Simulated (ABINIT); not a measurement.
# Mg2Si (Fm-3m): G0W0 with ABINIT, start to end, part 3 of 3

How does a plane-wave GW calculation on Mg2Si (Fm-3m) run from the first input to the gap?

ABINIT 10.8.3; PBE and many-body steps on it, plane waves. Known limits of the many-body steps: not at the basis limit; mesh may overstate the screening; coarse k mesh.

So far. Step 4 (Empty states on the mesh, 4×4×4 mesh, 240 bands): On this mesh the gap is 0.203 eV. Step 5 (Screening, 4×4×4 mesh, 232 bands, screening to 179.6 eV): Local fields lower ε∞ by 12 %.

**6. Self-energy, 4×4×4 mesh, 232 bands, screening to 179.6 eV**

The self-energy is evaluated for the states that the input lists, and the levels follow from it, in one-shot runs by the linearised quasiparticle equation.

This step: G0W0 on PBE, plane waves, norm-conserving pseudopotentials.

run.abi reads:

```
acell 3*1.0 Angstrom
rprim 
  -0.000000000000 3.175000000000 3.175000000000
  3.175000000000 -0.000000000000 3.175000000000
  3.175000000000 3.175000000000 -0.000000000000
ntypat 2
znucl 12 14
natom 3
typat 1 1 2
xred 
  0.250000000000 0.250000000000 0.250000000000
  0.750000000000 0.750000000000 0.750000000000
  0.000000000000 0.000000000000 0.000000000000
pp_dirpath "pseudos"
pseudos "Mg.upf, Si.upf"
ecut 38
ngkpt 4 4 4
nshiftk 1
shiftk 0 0 0
kptopt 1
chksymbreak 0
istwfk *1
occopt 1
irdwfk 1
optdriver 4
nband 232
gwcalctyp 0
ecutsigx 38
symsigma 1
nkptgw 8
kptgw 
  0.0000000000 0.0000000000 0.0000000000
  0.2500000000 0.0000000000 0.0000000000
  0.5000000000 0.0000000000 0.0000000000
  0.2500000000 0.2500000000 0.0000000000
  0.5000000000 0.2500000000 0.0000000000
  -0.2500000000 0.2500000000 0.0000000000
  0.5000000000 0.5000000000 0.0000000000
  -0.2500000000 0.5000000000 0.2500000000
bdgw 
  9 16
  9 16
  9 16
  9 16
  9 16
  9 16
  9 16
  9 16
ecuteps 6.6
irdscr 1
ppmodel 1
indata_prefix "in"
outdata_prefix "out"
tmpdata_prefix "tmp"
```

Command:

```
> OMP_NUM_THREADS=1 mpirun -n 8 abinit run.abi > log
```

Numbers of over 12 decimals in the logs are rounded to 6 here.

Log:

```text
.Version 10.8.3 of ABINIT. v10.8.2 released Aug 2026.

 Symmetries : space group Fm -3 m (#225); Bravais cF (face-center cubic)
[... echo of the input left out ...]
== DATASET  1 ==================================================================
-   mpi_nproc: 8, omp_nthreads: 1 (-1 if OMP is not activated)

--- !DatasetInfo
iteration_state: {dtset: 1, }
dimensions: {natom: 3, nkpt: 8, mband: 232, nsppol: 1, nspinor: 1, nspden: 1, mpw: 4909, }
cutoff_energies: {ecut:  38.0, pawecutdg:  -1.0, }
electrons: {nelect:   2.40000000E+01, charge:   0.00000000E+00, occopt:   1.00000000E+00, tsmear:   1.00000000E-02, }

 SIGMA: Calculation of the GW corrections

 Based on a program developped by R.W. Godby, V. Olevano, G. Onida, and L. Reining.
 Incorporated in ABINIT by V. Olevano, G.-M. Rignanese, and M. Torrent.
.Using double precision arithmetic ; gwpc =  8

[... cell and pseudopotentials left out ...]
--------------------------------------------------------------------------------

 ==== K-mesh for the wavefunctions ====
 Number of points in the irreducible wedge :     8
[... list of points left out ...]
 Together with 48 symmetry operations and time-reversal symmetry
 yields    64 points in the full Brillouin Zone.

 ==== Q-mesh for screening function ====
 Number of points in the irreducible wedge :     8
[... list of points left out ...]
 Together with 48 symmetry operations and time-reversal symmetry
 yields    64 points in the full Brillouin Zone.

 vcoul_init : cutoff-mode = AUXILIARY_FUNCTION
 q-points for optical limit:   1
     1)      0.000010    0.000020    0.000030
 setmesh: FFT mesh size selected  =    48x   48x   48
          total number of points  =       110592

 Number of electrons calculated from density =   24.0000; Expected =   24.0000
 average of density, n =  0.055559
 r_s =    1.6257
 omega_plasma =   22.7370 [eV]

 === KS Band Gaps ===
  >>>> For spin  1
   Minimum direct gap =   1.8612 [eV], located at k-point      :   0.0000  0.0000  0.0000
   Fundamental gap    =   0.2028 [eV], Top of valence bands at :   0.0000  0.0000  0.0000
                                       Bottom of conduction at :   0.5000  0.5000  0.0000
 SIGMA fundamental parameters:
 PLASMON POLE MODEL  1
 number of plane-waves for SigmaX                 4909
 number of plane-waves for SigmaC and W            339
 number of plane-waves for wavefunctions          4909
 number of bands                                   232
 number of independent spin polarizations            1
 number of spinorial components                      1
 number of k-points in IBZ                           8
 number of q-points in IBZ                           8
 number of symmetry operations                      48
 number of k-points in BZ                           64
 number of q-points in BZ                           64
 number of frequencies for dSigma/dE                 9
 frequency step for dSigma/dE [eV]                0.25
 number of omega for Sigma on real axis              0
 max omega for Sigma on real axis  [eV]           0.00
 zcut for avoiding poles [eV]                     0.10

 EPSILON^-1 parameters (SCR file):
 dimension of the eps^-1 matrix on file            339
 dimension of the eps^-1 matrix used               339
 number of plane-waves for wavefunctions          4909
 number of bands                                   232
 number of q-points in IBZ                           8
 number of frequencies                               2
 number of real frequencies                          1
 number of imag frequencies                          1

 matrix elements of self-energy operator (all in [eV])

 Perturbative Calculation

--- !SelfEnergy_ee
iteration_state: {dtset: 1, }
kpoint     : [   0.000,    0.000,    0.000, ]
spin       : 1
KS_gap     :    1.861
QP_gap     :    2.344
Delta_QP_KS:    0.483
data: !SigmaeeData |
     Band     E0 <VxcDFT>   SigX SigC(E0)      Z dSigC/dE  Sig(E)    E-E0       E
        9  -5.008  -9.811 -15.773   5.918   0.528  -0.895  -9.834  -0.024  -5.032
       10   4.112 -10.076 -11.371   0.483   0.754  -0.326 -10.689  -0.612   3.500
       11   4.112 -10.076 -11.371   0.483   0.754  -0.326 -10.689  -0.612   3.500
       12   4.112 -10.076 -11.371   0.483   0.754  -0.326 -10.689  -0.612   3.500
       13   5.974  -9.239  -5.128  -4.281   0.764  -0.309  -9.369  -0.130   5.844
       14   6.676  -9.526  -5.406  -4.001   0.763  -0.310  -9.435   0.090   6.767
       15   6.676  -9.526  -5.406  -4.001   0.763  -0.310  -9.435   0.090   6.767
       16   6.676  -9.526  -5.406  -4.001   0.763  -0.310  -9.435   0.090   6.767

--- !SelfEnergy_ee
iteration_state: {dtset: 1, }
kpoint     : [   0.250,    0.000,    0.000, ]
spin       : 1
KS_gap     :    2.085
QP_gap     :    2.655
Delta_QP_KS:    0.570
data: !SigmaeeData |
     Band     E0 <VxcDFT>   SigX SigC(E0)      Z dSigC/dE  Sig(E)    E-E0       E
        9  -4.467  -9.940 -15.646   5.502   0.599  -0.670 -10.062  -0.122  -4.588
       10   1.320  -9.574 -11.924   1.552   0.736  -0.358 -10.162  -0.588   0.732
[...]
--- !SelfEnergy_ee
iteration_state: {dtset: 1, }
kpoint     : [   0.500,    0.000,    0.000, ]
spin       : 1
KS_gap     :    1.957
QP_gap     :    2.524
Delta_QP_KS:    0.568
data: !SigmaeeData |
     Band     E0 <VxcDFT>   SigX SigC(E0)      Z dSigC/dE  Sig(E)    E-E0       E
[...]
--- !SelfEnergy_ee
iteration_state: {dtset: 1, }
kpoint     : [   0.250,    0.250,    0.000, ]
spin       : 1
KS_gap     :    2.472
QP_gap     :    3.078
Delta_QP_KS:    0.607
data: !SigmaeeData |
     Band     E0 <VxcDFT>   SigX SigC(E0)      Z dSigC/dE  Sig(E)    E-E0       E
[...]
--- !SelfEnergy_ee
iteration_state: {dtset: 1, }
kpoint     : [   0.500,    0.250,    0.000, ]
spin       : 1
KS_gap     :    2.462
QP_gap     :    2.973
Delta_QP_KS:    0.511
data: !SigmaeeData |
     Band     E0 <VxcDFT>   SigX SigC(E0)      Z dSigC/dE  Sig(E)    E-E0       E
[...]
--- !SelfEnergy_ee
iteration_state: {dtset: 1, }
kpoint     : [  -0.250,    0.250,    0.000, ]
spin       : 1
KS_gap     :    2.610
QP_gap     :    3.156
Delta_QP_KS:    0.546
data: !SigmaeeData |
     Band     E0 <VxcDFT>   SigX SigC(E0)      Z dSigC/dE  Sig(E)    E-E0       E
[...]
--- !SelfEnergy_ee
iteration_state: {dtset: 1, }
kpoint     : [   0.500,    0.500,    0.000, ]
spin       : 1
KS_gap     :    2.150
QP_gap     :    2.579
Delta_QP_KS:    0.428
data: !SigmaeeData |
     Band     E0 <VxcDFT>   SigX SigC(E0)      Z dSigC/dE  Sig(E)    E-E0       E
[...]
--- !SelfEnergy_ee
iteration_state: {dtset: 1, }
kpoint     : [  -0.250,    0.500,    0.250, ]
spin       : 1
KS_gap     :    5.333
QP_gap     :    5.676
Delta_QP_KS:    0.343
data: !SigmaeeData |
     Band     E0 <VxcDFT>   SigX SigC(E0)      Z dSigC/dE  Sig(E)    E-E0       E
[...]
12   1.453  -9.145 -11.236   1.331   0.744  -0.344  -9.711  -0.565   0.888
       13   6.786  -8.419  -4.635  -4.074   0.765  -0.308  -8.641  -0.222   6.564
       14   7.681  -9.751  -5.249  -4.484   0.754  -0.326  -9.737   0.014   7.695
       15   7.681  -9.751  -5.249  -4.484   0.754  -0.326  -9.737   0.014   7.695
       16   8.014  -8.695  -4.033  -4.728   0.755  -0.324  -8.745  -0.050   7.964

 New Fermi energy :        1.405089E-01 Ha ,    3.823443E+00 eV

 === QP Band Gaps ===
  >>>> For spin  1
   Minimum direct gap =   2.3438 [eV], located at k-point      :   0.0000  0.0000  0.0000
   Fundamental gap    =   0.6468 [eV], Top of valence bands at :   0.0000  0.0000  0.0000
                                       Bottom of conduction at :   0.5000  0.5000  0.0000

== END DATASET(S) ==============================================================
================================================================================

 -outvars: echo values of variables after computation  --------
           etotal      0.0000000000E+00
            nband         232
             nkpt           8
          spgroup         225
 [... the other variables as echoed above ...]

 Calculation completed.
```

It took 3.6 min on 8 MPI ranks of Arm Neoverse V1, shared host; peak memory 3.1 GiB.

Numbers from this step:

| Property | Result |
| --- | --- |
| G0W0 gap on the mesh | 0.6470 eV |
| starting gap on the mesh | 0.2028 eV |
| k of the valence top | 0, 0, 0 |
| k of the conduction bottom | 0.5, 0.5, 0 |
| Z at the valence top | 0.754 |
| Z at the conduction bottom | 0.777 |
| least direct G0W0 gap on the computed points | 2.344 eV |

The gap on the mesh goes from 0.20 eV to 0.65 eV, a correction of +0.44 eV.

Limits: finite bands, cutoff and mesh; coarse k mesh. v1 is the top filled band, c1 the lowest empty one. Levels before and after the correction, in eV, zero at the valence-band top of each column:

```csv
,conduction bottom,valence top
Kohn-Sham,0.20,0.00
G0W0,0.65,0.00
```

```
                       level  energy (eV)
Kohn-Sham            Γ v3-v1        0.000
Kohn-Sham               Γ c1        1.861
Kohn-Sham            Γ c2-c3        2.564
Kohn-Sham     (0.5 0.5 0) v3       -4.439
Kohn-Sham  (0.5 0.5 0) v2-v1       -1.947
Kohn-Sham     (0.5 0.5 0) c1        0.203
Kohn-Sham     (0.5 0.5 0) c2        0.407
Kohn-Sham     (0.5 0.5 0) c3        7.937
     G0W0            Γ v3-v1        0.000
     G0W0               Γ c1        2.344
     G0W0            Γ c2-c3        3.267
     G0W0     (0.5 0.5 0) v3       -4.430
     G0W0  (0.5 0.5 0) v2-v1       -1.932
     G0W0     (0.5 0.5 0) c1        0.647
     G0W0     (0.5 0.5 0) c2        1.012
     G0W0     (0.5 0.5 0) c3        8.333
```

**7. Where the time went**

Times are wall times on 8 MPI ranks of Arm Neoverse V1, shared host, good to a factor of about two.

```csv
step,time,share,memory (GiB)
ground state,7.5 s,2 %,0.65
bands along the symmetry lines,10 s,3 %,0.59
empty states on the mesh,89 s,23 %,10
screening,75 s,19 %,2.9
self-energy,3.6 min,54 %,3.1
```

**8. Summary of results**

```json
{
  "PBE gap": "0.20 eV, indirect",
  "G0W0 gap on the mesh": "0.65 eV",
  "GW settings": "4×4×4 mesh, 232 bands, screening to 179.6 eV, Godby-Needs plasmon pole",
  "known limits": "not at the basis limit; mesh may overstate the screening; coarse k mesh"
}
```

What this shows: G0W0 moves the gap on the mesh from 0.20 eV to 0.65 eV (+0.44 eV), with Z of 0.75 and 0.78 at the edges. Local fields lower the RPA ε∞ on this mesh from 31.60 to 27.73. The dearest step here is «self-energy». Bands and cutoff are finite, so the gap is not at the basis limit. The miss can reach some tenths of an eV and take either sign; the mesh is an error of its own. The 4×4×4 mesh is coarse for this cell, which bears on the long-range parts of exchange and screening. The RPA ε∞ on this mesh reaches over 25; with a narrow direct gap a coarse mesh can overstate it, and the correction is then too small.

[Paths, hosts, dates, memory and timing lines, banners, echoed tables and standing remarks are left out of the program output.]

[Logs are printed without paths, hosts, clocks, repeated set-up lines and the standing remarks that a program may print on its own settings, such as how far it seeks lower states.]

[Runs of the session that timed out or met a known fault of the program may be left out.]

[Hosts, paths, dates, database ids (printed as entryN), source tags and the programs' standing remarks are cut or masked in the printed files.]

[G0W0 gaps are taken among the corrected bands and points alone; a level outside them can change the order at an edge.]

[Where the unnamed code stands beside ABINIT at settings called matched, ABINIT's density can come from a denser mesh and the files from another edition; pairs whose starting gaps differed by over 0.03 eV were left out, so agreement reads better than it is.]
